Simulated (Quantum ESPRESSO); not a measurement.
# BaS (Fm-3m): phonons against volume, part 3 of 9

Which modes of BaS drive its thermal expansion?

Quantum ESPRESSO 7.5; DFT PBE+D3(BJ), scalar-relativistic, plane waves, GBRV ultrasoft pseudopotentials.

So far. Step 2 (Probe on a coarse mesh): The start is under -0.36 GPa at this level and looks like an insulator or semiconductor on this mesh. Step 3 (Relaxation): After the last step pw.x solved the final cell once more on a basis chosen for it, which moves the energy without moving the atoms.

### 4. Ground state at this cell

A tight ground state at this cell gives the energy of this member; its pressure is the stress at this cutoff, which can carry an offset from the finite basis.

File scf.in:

```
&control
   calculation = 'scf'
   prefix = 'x'
   outdir = './tmp'
   pseudo_dir = './pseudo'
   tprnfor = .true.
   tstress = .true.
/
&system
   ibrav = 0
   nat = 2
   ntyp = 2
   ecutwfc = 40.0
   ecutrho = 240.0
   occupations = 'fixed'
   nbnd = 10
   vdw_corr = 'grimme-d3'
   dftd3_version = 4
   dftd3_threebody = .false.
/
&electrons
   conv_thr = 1.0d-12
   mixing_beta = 0.7
   electron_maxstep = 100
/
ATOMIC_SPECIES
 Ba    137.3270  Ba.upf
 S      32.0600  S.upf
CELL_PARAMETERS angstrom
     0.000000000    3.184757073    3.184757073
     3.184757073    0.000000000    3.184757073
     3.184757073    3.184757073    0.000000000
ATOMIC_POSITIONS crystal
 Ba     0.000000000   0.000000000   0.000000000
 S      0.500000000   0.500000000   0.500000000
K_POINTS automatic
 8 8 8 0 0 0
```

The run is started by

```bash
OMP_NUM_THREADS=1 mpirun -n 8 pw.x -nk 8 -in scf.in > scf.out
```

Log:

```text
[banner, memory and clock lines left out]
Program PWSCF v.7.5

     Message from routine setup:
     using ibrav=0 with symmetry is DISCOURAGED, use correct ibrav instead

     G-vector sticks info

     bravais-lattice index     =            0
     lattice parameter (alat)  =       8.5112  a.u.
     unit-cell volume          =     435.9689 (a.u.)^3
     number of atoms/cell      =            2
     number of atomic types    =            2
     number of electrons       =        16.00
     number of Kohn-Sham states=           10
     kinetic-energy cutoff     =      40.0000  Ry
     charge density cutoff     =     240.0000  Ry
     scf convergence threshold =      1.0E-12
     mixing beta               =       0.7000
     number of iterations used =            8  plain     mixing
     Exchange-correlation=  SLA  PW   PBX  PBC
                           (   1   4   3   4   0   0   0)

     celldm(1)=   8.511188  celldm(2)=   0.000000  celldm(3)=   0.000000
     celldm(4)=   0.000000  celldm(5)=   0.000000  celldm(6)=   0.000000

     crystal axes: (cart. coord. in units of alat)
               a(1) = (   0.000000   0.707107   0.707107 )
               a(2) = (   0.707107   0.000000   0.707107 )
               a(3) = (   0.707107   0.707107   0.000000 )

     reciprocal axes: (cart. coord. in units 2 pi/alat)
               b(1) = ( -0.707107  0.707107  0.707107 )
               b(2) = (  0.707107 -0.707107  0.707107 )
               b(3) = (  0.707107  0.707107 -0.707107 )

     PseudoPot. # 1 for Ba read from file:
     ./pseudo/Ba.upf
     Pseudo is Ultrasoft + core correction, Zval = 10.0
     Using radial grid of  907 points,  7 beta functions with:
                l(1) =   0
                l(2) =   0
                l(3) =   1
                l(4) =   1
                l(5) =   2
                l(6) =   2
                l(7) =   3
     Q(r) pseudized with  6 coefficients,  rinner =    1.700   1.700   1.700
                                                       1.700   1.700   1.700
                                                       1.700

     PseudoPot. # 2 for S  read from file:
     ./pseudo/S.upf
     Pseudo is Ultrasoft + core correction, Zval =  6.0
     Using radial grid of  907 points,  6 beta functions with:
                l(1) =   0
                l(2) =   0
                l(3) =   1
                l(4) =   1
                l(5) =   2
                l(6) =   2
     Q(r) pseudized with  8 coefficients,  rinner =    1.300   1.300   1.300
                                                       1.300   1.300

     atomic species   valence    mass     pseudopotential
     Ba               10.00   137.32700     Ba( 1.00)
     S                 6.00    32.06000     S ( 1.00)

     48 Sym. Ops., with inversion, found

   Cartesian axes

     site n.     atom                  positions (alat units)
         1        Ba     tau(   1) = (   0.0000000   0.0000000   0.0000000  )
         2        S      tau(   2) = (   0.7071068   0.7071068   0.7071068  )

     DFT-D3 Dispersion Correction (no 3-body):
       Reference C6 values for interpolation:

         atom   Coordination number   C6
         S          0.000           268.01
         S          0.995           261.99
         S          1.990           251.62
         Ba         0.000         11453.98
         Ba         0.980          8343.57
         Ba         1.847          1433.10

       Values used:

         atom   Coordination number  R0_AB[au]  C6      C8
         Ba        13.745            4.896   1433.10 443516.35
         S          5.675            3.128    251.62  12327.25

         Molecular C6 ( Ry / a.u.^6 ) =      2858.37

     number of k points=    29
                       cart. coord. in units 2pi/alat
        k(    1) = (   0.0000000   0.0000000   0.0000000), wk =   0.0039062
        k(    2) = (   0.0883883   0.0883883  -0.0883883), wk =   0.0312500
        k(    3) = (   0.1767767   0.1767767  -0.1767767), wk =   0.0312500
        k(    4) = (   0.2651650   0.2651650  -0.2651650), wk =   0.0312500
        k(    5) = (  -0.3535534  -0.3535534   0.3535534), wk =   0.0156250
        k(    6) = (   0.1767767   0.0000000   0.0000000), wk =   0.0234375
        k(    7) = (   0.2651650   0.0883883  -0.0883883), wk =   0.0937500
        k(    8) = (   0.3535534   0.1767767  -0.1767767), wk =   0.0937500
        k(    9) = (  -0.2651650  -0.4419417   0.4419417), wk =   0.0937500
        k(   10) = (  -0.1767767  -0.3535534   0.3535534), wk =   0.0937500
        k(   11) = (  -0.0883883  -0.2651650   0.2651650), wk =   0.0937500
        k(   12) = (   0.0000000  -0.1767767   0.1767767), wk =   0.0468750
        k(   13) = (   0.3535534   0.0000000   0.0000000), wk =   0.0234375
        k(   14) = (   0.4419417   0.0883883  -0.0883883), wk =   0.0937500
        k(   15) = (  -0.1767767  -0.5303301   0.5303301), wk =   0.0937500
        k(   16) = (  -0.0883883  -0.4419417   0.4419417), wk =   0.0937500
[...]
k(   22) = (   0.3535534   0.1767767   0.0000000), wk =   0.0937500
        k(   23) = (  -0.2651650  -0.4419417   0.6187184), wk =   0.1875000
        k(   24) = (  -0.1767767  -0.3535534   0.5303301), wk =   0.0937500
        k(   25) = (  -0.1767767  -0.5303301   0.7071068), wk =   0.0937500
        k(   26) = (  -0.0883883  -0.4419417   0.6187184), wk =   0.1875000
        k(   27) = (   0.0000000  -0.3535534   0.5303301), wk =   0.0937500
        k(   28) = (  -0.7071068   0.1767767  -0.0000000), wk =   0.0468750
        k(   29) = (  -0.7071068   0.3535534   0.0000000), wk =   0.0234375

     Dense  grid:    27317 G-vectors     FFT dimensions: (  45,  45,  45)

     Smooth grid:    15009 G-vectors     FFT dimensions: (  36,  36,  36)

     Initial potential from superposition of free atoms

     starting charge      15.9850, renormalised to      16.0000

     negative rho (up, down):  9.493E-02 0.000E+00
     Starting wfcs are   17 randomized atomic wfcs

     per-process dynamical memory:    42.2 Mb

     Self-consistent Calculation

     iteration #  1     ecut=    40.00 Ry     beta= 0.70
     Davidson diagonalization with overlap
     ethr =  1.00E-02,  avg # of iterations =  2.0

     Threshold (ethr) on eigenvalues was too large:
     Diagonalizing with lowered threshold

     Davidson diagonalization with overlap
     ethr =  8.53E-04,  avg # of iterations =  1.0

     negative rho (up, down):  9.057E-02 0.000E+00

     total energy              =     -94.67784966 Ry
     estimated scf accuracy    <       0.13318834 Ry

     iteration #  2     ecut=    40.00 Ry     beta= 0.70
[...]
iteration #  4     ecut=    40.00 Ry     beta= 0.70
     Davidson diagonalization with overlap
     ethr =  5.31E-06,  avg # of iterations =  7.4

     negative rho (up, down):  8.780E-02 0.000E+00

     total energy              =     -94.72789777 Ry
     estimated scf accuracy    <       0.00079349 Ry

     iteration #  5     ecut=    40.00 Ry     beta= 0.70
     Davidson diagonalization with overlap
     ethr =  4.96E-06,  avg # of iterations =  2.6

     negative rho (up, down):  8.775E-02 0.000E+00

     total energy              =     -94.72813228 Ry
     estimated scf accuracy    <       0.00005239 Ry

     iteration #  6     ecut=    40.00 Ry     beta= 0.70
     Davidson diagonalization with overlap
     ethr =  3.27E-07,  avg # of iterations =  2.0

     negative rho (up, down):  8.779E-02 0.000E+00

     total energy              =     -94.72814678 Ry
     estimated scf accuracy    <       0.00000106 Ry

     iteration #  7     ecut=    40.00 Ry     beta= 0.70
     Davidson diagonalization with overlap
     ethr =  6.62E-09,  avg # of iterations =  3.6

     negative rho (up, down):  8.779E-02 0.000E+00

     total energy              =     -94.72814713 Ry
     estimated scf accuracy    <       0.00000011 Ry

     iteration #  8     ecut=    40.00 Ry     beta= 0.70
     Davidson diagonalization with overlap
     ethr =  7.11E-10,  avg # of iterations =  2.9

     negative rho (up, down):  8.779E-02 0.000E+00

     total energy              =     -94.72814717 Ry
     estimated scf accuracy    <          2.6E-09 Ry

     iteration #  9     ecut=    40.00 Ry     beta= 0.70
     Davidson diagonalization with overlap
     ethr =  1.60E-11,  avg # of iterations =  4.4

     negative rho (up, down):  8.779E-02 0.000E+00

     total energy              =     -94.72814717 Ry
     estimated scf accuracy    <          1.0E-10 Ry

     iteration # 10     ecut=    40.00 Ry     beta= 0.70
     Davidson diagonalization with overlap
     ethr =  6.41E-13,  avg # of iterations =  3.6

     negative rho (up, down):  8.779E-02 0.000E+00

     total energy              =     -94.72814717 Ry
     estimated scf accuracy    <          1.7E-11 Ry

     iteration # 11     ecut=    40.00 Ry     beta= 0.70
     Davidson diagonalization with overlap
     ethr =  1.04E-13,  avg # of iterations =  2.4

     negative rho (up, down):  8.779E-02 0.000E+00

     End of self-consistent calculation

          k = 0.0000 0.0000 0.0000 (  1837 PWs)   bands (ev):

   -19.9805  -5.0376  -5.0376  -5.0376  -4.3634   5.9584   5.9584   5.9584
     9.6663   9.9098

          k = 0.0884 0.0884-0.0884 (  1868 PWs)   bands (ev):

   -19.9737  -5.3696  -5.0435  -5.0435  -4.0188   5.5638   5.7588   5.7588
     9.8878  10.2600

          k = 0.1768 0.1768-0.1768 (  1880 PWs)   bands (ev):

   -19.9572  -5.8148  -5.0573  -5.0573  -3.5413   4.8419   5.3589   5.3589
    10.0801  10.7630

          k = 0.2652 0.2652-0.2652 (  1868 PWs)   bands (ev):

   -19.9405  -6.1242  -5.0710  -5.0710  -3.1962   4.2749   5.0321   5.0321
    10.6637  11.6876

          k =-0.3536-0.3536 0.3536 (  1892 PWs)   bands (ev):

   -19.9336  -6.2337  -5.0766  -5.0766  -3.0707   4.0657   4.9114   4.9114
    11.5234  11.6071

          k = 0.1768 0.0000 0.0000 (  1864 PWs)   bands (ev):

   -19.9715  -5.3868  -5.0671  -5.0671  -3.9707   5.2580   5.8889   5.8889
     9.5049  10.1242

          k = 0.2652 0.0884-0.0884 (  1872 PWs)   bands (ev):

   -19.9583  -5.6919  -5.0935  -5.0799  -3.6662   4.8134   5.5933   5.6744
     9.4174  10.7687

          k = 0.3536 0.1768-0.1768 (  1872 PWs)   bands (ev):

   -19.9417  -5.9898  -5.1074  -5.1014  -3.3742   4.4838   5.1651   5.3138
     9.8240  11.7133

          k =-0.2652-0.4419 0.4419 (  1861 PWs)   bands (ev):

   -19.9316  -6.1463  -5.1332  -5.1007  -3.2086   4.2775   5.0090   5.0351
    10.6606  11.7030

          k =-0.1768-0.3536 0.3536 (  1868 PWs)   bands (ev):

   -19.9339  -6.1211  -5.1536  -5.0773  -3.2170   4.2722   4.9509   5.1751
    10.7546  11.6841

          k =-0.0884-0.2652 0.2652 (  1874 PWs)   bands (ev):

   -19.9472  -5.9253  -5.1442  -5.0508  -3.4073   4.5460   5.0895   5.5192
    10.0993  10.8364

          k = 0.0000-0.1768 0.1768 (  1867 PWs)   bands (ev):

   -19.9637  -5.6244  -5.0991  -5.0367  -3.7296   5.0522   5.4073   5.8001
     9.8494  10.2749

          k = 0.3536 0.0000 0.0000 (  1876 PWs)   bands (ev):

   -19.9498  -5.6741  -5.1376  -5.1376  -3.7284   4.7059   5.8121   5.8121
     8.8146  10.7565

          k = 0.4419 0.0884-0.0884 (  1869 PWs)   bands (ev):

   -19.9368  -5.7880  -5.1795  -5.1639  -3.6962   4.7614   5.5687   5.6549
     8.8299  11.4736

          k =-0.1768-0.5303 0.5303 (  1862 PWs)   bands (ev):

   -19.9267  -5.9044  -5.2598  -5.1577  -3.5693   4.8143   5.2545   5.3501
     9.4308  11.9591

          k =-0.0884-0.4419 0.4419 (  1849 PWs)   bands (ev):

   -19.9256  -5.9655  -5.3143  -5.1225  -3.4246   4.5623   5.0920   5.3827
[...]
k = 0.0000-0.3536 0.3536 (  1863 PWs)   bands (ev):

[...]
k = 0.5303-0.0000 0.0000 (  1868 PWs)   bands (ev):

[...]
k =-0.0884-0.6187 0.6187 (  1851 PWs)   bands (ev):

[...]
k = 0.0000-0.5303 0.5303 (  1850 PWs)   bands (ev):

[...]
k =-0.7071 0.0000 0.0000 (  1868 PWs)   bands (ev):

[...]
k = 0.3536 0.1768 0.0000 (  1866 PWs)   bands (ev):

   -19.9451  -5.8362  -5.1756  -5.0875  -3.5347   4.6132   5.2958   5.6913
     9.3777  11.1026

          k =-0.2652-0.4419 0.6187 (  1862 PWs)   bands (ev):

   -19.9320  -5.9659  -5.2288  -5.1210  -3.4242   4.5466   5.0806   5.4616
     9.8525  11.6119

          k =-0.1768-0.3536 0.5303 (  1848 PWs)   bands (ev):

   -19.9265  -6.0168  -5.2386  -5.1461  -3.3829   4.5197   5.1375   5.2209
    10.6503  10.8484

          k =-0.1768-0.5303 0.7071 (  1863 PWs)   bands (ev):

   -19.9270  -5.7628  -5.2511  -5.2219  -3.7560   4.9838   5.3621   5.6769
     8.9262  11.7133

          k =-0.0884-0.4419 0.6187 (  1857 PWs)   bands (ev):

   -19.9215  -5.7563  -5.3622  -5.2443  -3.6702   4.9035   5.3843   5.4795
     9.5857  11.2497

          k = 0.0000-0.3536 0.5303 (  1848 PWs)   bands (ev):

   -19.9236  -5.8530  -5.3548  -5.1879  -3.5336   4.6924   5.2011   5.5131
    10.3743  10.6403

          k =-0.7071 0.1768-0.0000 (  1858 PWs)   bands (ev):

   -19.9196  -5.4968  -5.4579  -5.2820  -3.9548   5.3256   5.4900   5.6912
     8.7660  12.1633

          k =-0.7071 0.3536 0.0000 (  1856 PWs)   bands (ev):

   -19.9194  -5.6118  -5.3910  -5.3910  -3.6952   4.8730   5.5219   5.5219
    10.2535  10.2535

     highest occupied, lowest unoccupied level (ev):     5.9584    8.1321

!    total energy              =     -94.72814717 Ry
     estimated scf accuracy    <          8.1E-13 Ry

     The total energy is the sum of the following terms:
     one-electron contribution =      -4.87563283 Ry
     hartree contribution      =       9.14042334 Ry
     xc contribution           =     -36.28402330 Ry
     ewald contribution        =     -62.66776764 Ry
     DFT-D3 Dispersion         =      -0.04114675 Ry

     convergence has been achieved in  11 iterations

     negative rho (up, down):  8.779E-02 0.000E+00

     Forces acting on atoms (cartesian axes, Ry/au):

     atom    1 type  1   force =     0.00000000    0.00000000    0.00000000
     atom    2 type  2   force =    -0.00000000   -0.00000000    0.00000000

     Total force =     0.000000     Total SCF correction =     0.000000

     Computing stress (Cartesian axis) and pressure

     negative rho (up, down):  8.779E-02 0.000E+00
          total   stress  (Ry/bohr**3)                   (kbar)     P=       -0.00
  -0.00000003  -0.00000000  -0.00000000           -0.00       -0.00       -0.00
  -0.00000000  -0.00000003   0.00000000           -0.00       -0.00        0.00
  -0.00000000  -0.00000000  -0.00000003           -0.00       -0.00       -0.00

     XML data file, charge density, pseudopotentials, collected wavefunctions
```

Elapsed: 6.8 s, on 8 MPI ranks of Intel Xeon at 2.70GHz, shared host; 52 s of CPU time.

On a basis chosen for the relaxed cell the pressure is 0 GPa, small enough for phonons.

### 5. Ph1.000 field d3hess

File d3hess.in:

```
&input
   prefix = 'x'
   outdir = './tmp'
   step = 0.001
/
```

The run is started by

```bash
d3hess.x -in d3hess.in > d3hess.out
```

Log:

```text
[banner, memory and clock lines left out]
Program d3hess v.7.5

     ./tmp/x.save/

     IMPORTANT: XC functional enforced from input :
     Exchange-correlation= PBE
                           (   1   4   3   4   0   0   0)
     Any further DFT definition will be discarded
     Please, verify this is what you really want

     G-vector sticks info

     negative rho (up, down):  8.779E-02 0.000E+00

     Differentiation step:           0.001000000000
     DFT-D3 version:    4
     DFT-D3 threebody: F
     Using a general (and memory consuming) algorithm for any q

 |G(force)| =   8.2654511905323538E-003  supercell gradient
 |G(force)| =   4.9572535436793527E-008  supercell gradient for atoms in the unit cell
 |G(force)| =   4.9572535436793527E-008  unit cell gradient

     Number of images for CN:    6   6   6

     Number of images for VdW:   14  14  14

     DFT-D3 dispersion forces in the unit cell:
     atom    1 type  1   force =    -0.00000002   -0.00000002   -0.00000002
     atom    2 type  2   force =     0.00000002    0.00000002    0.00000002

     Number of cells replicated along each semiaxis:   14  14  14

     Number of cells used for Hessian allocations:   14  14  14
     Number of cells in the supercell (Hessian):     24389
     Number of atoms in the supercell (Hessian):     48778
     Hessian allocation dimensions:    878004

     Three body terms in DFT-D3 disabled for Hessian calculation
     Displacement step:    1   1  -1

 |G(force)| =   8.9976724992805544E-003  supercell gradient
 |G(force)| =   1.7115715606160014E-007  supercell gradient for atoms in the unit cell
 |G(force)| =   1.7115715606160014E-007  unit cell gradient
     Displacement step:    1   1   1

 |G(force)| =   8.9976588971992268E-003  supercell gradient
 |G(force)| =   1.0506931713370469E-007  supercell gradient for atoms in the unit cell
 |G(force)| =   1.0506931713370469E-007  unit cell gradient
 |H(unit cell)| =   2.4317894002153836E-007
     Displacement step:    1   2  -1

 |G(force)| =   8.9976724992805648E-003  supercell gradient
 |G(force)| =   1.7115715606215664E-007  supercell gradient for atoms in the unit cell
 |G(force)| =   1.7115715606215664E-007  unit cell gradient
     Displacement step:    1   2   1

 |G(force)| =   8.9976588971991470E-003  supercell gradient
 |G(force)| =   1.0506931713398978E-007  supercell gradient for atoms in the unit cell
 |G(force)| =   1.0506931713398978E-007  unit cell gradient
 |H(unit cell)| =   2.4317894002106105E-007
     Displacement step:    1   3  -1

 |G(force)| =   8.9976724992804607E-003  supercell gradient
 |G(force)| =   1.7115715606267801E-007  supercell gradient for atoms in the unit cell
 |G(force)| =   1.7115715606267801E-007  unit cell gradient
     Displacement step:    1   3   1

 |G(force)| =   8.9976588971991296E-003  supercell gradient
 |G(force)| =   1.0506931713385004E-007  supercell gradient for atoms in the unit cell
 |G(force)| =   1.0506931713385004E-007  unit cell gradient
 |H(unit cell)| =   2.4317894002187489E-007
     Displacement step:    2   1  -1

 |G(force)| =   8.2656497464013955E-003  supercell gradient
 |G(force)| =   2.1896864522896168E-007  supercell gradient for atoms in the unit cell
 |G(force)| =   2.1896864522896168E-007  unit cell gradient
     Displacement step:    2   1   1

 |G(force)| =   8.2657728922597377E-003  supercell gradient
 |G(force)| =   2.8505648415954929E-007  supercell gradient for atoms in the unit cell
 |G(force)| =   2.8505648415954929E-007  unit cell gradient
 |H(unit cell)| =   4.7097759621186937E-007
     Displacement step:    2   2  -1

 |G(force)| =   8.2656497464013816E-003  supercell gradient
 |G(force)| =   2.1896864523054438E-007  supercell gradient for atoms in the unit cell
 |G(force)| =   2.1896864523054438E-007  unit cell gradient
     Displacement step:    2   2   1

 |G(force)| =   8.2657728922596700E-003  supercell gradient
 |G(force)| =   2.8505648415716542E-007  supercell gradient for atoms in the unit cell
 |G(force)| =   2.8505648415716542E-007  unit cell gradient
 |H(unit cell)| =   4.7097759621402073E-007
     Displacement step:    2   3  -1

 |G(force)| =   8.2656497464013504E-003  supercell gradient
 |G(force)| =   2.1896864523005263E-007  supercell gradient for atoms in the unit cell
 |G(force)| =   2.1896864523005263E-007  unit cell gradient
     Displacement step:    2   3   1

 |G(force)| =   8.2657728922595989E-003  supercell gradient
 |G(force)| =   2.8505648415694884E-007  supercell gradient for atoms in the unit cell
 |G(force)| =   2.8505648415694884E-007  unit cell gradient
 |H(unit cell)| =   4.7097759621207086E-007

     Writing Hessian on file: ./tmp/x.hess

Note: The following floating-point exceptions are signalling: IEEE_UNDERFLOW_FLAG IEEE_DENORMAL
```

Wall time 2.4 s (1 thread).

[end of part 3 of 9]

[Logs are printed without paths, hosts, clocks, repeated set-up lines and the standing remarks that a program may print on its own settings, such as how far it seeks lower states.]

[Hosts, paths, dates, database ids (printed as entryN), source tags and the programs' standing remarks are cut or masked in the printed files.]

[A step with changed settings may run another functional than the one named; its input shows which.]

[Of the runs on displaced cells, only some may be shown.]
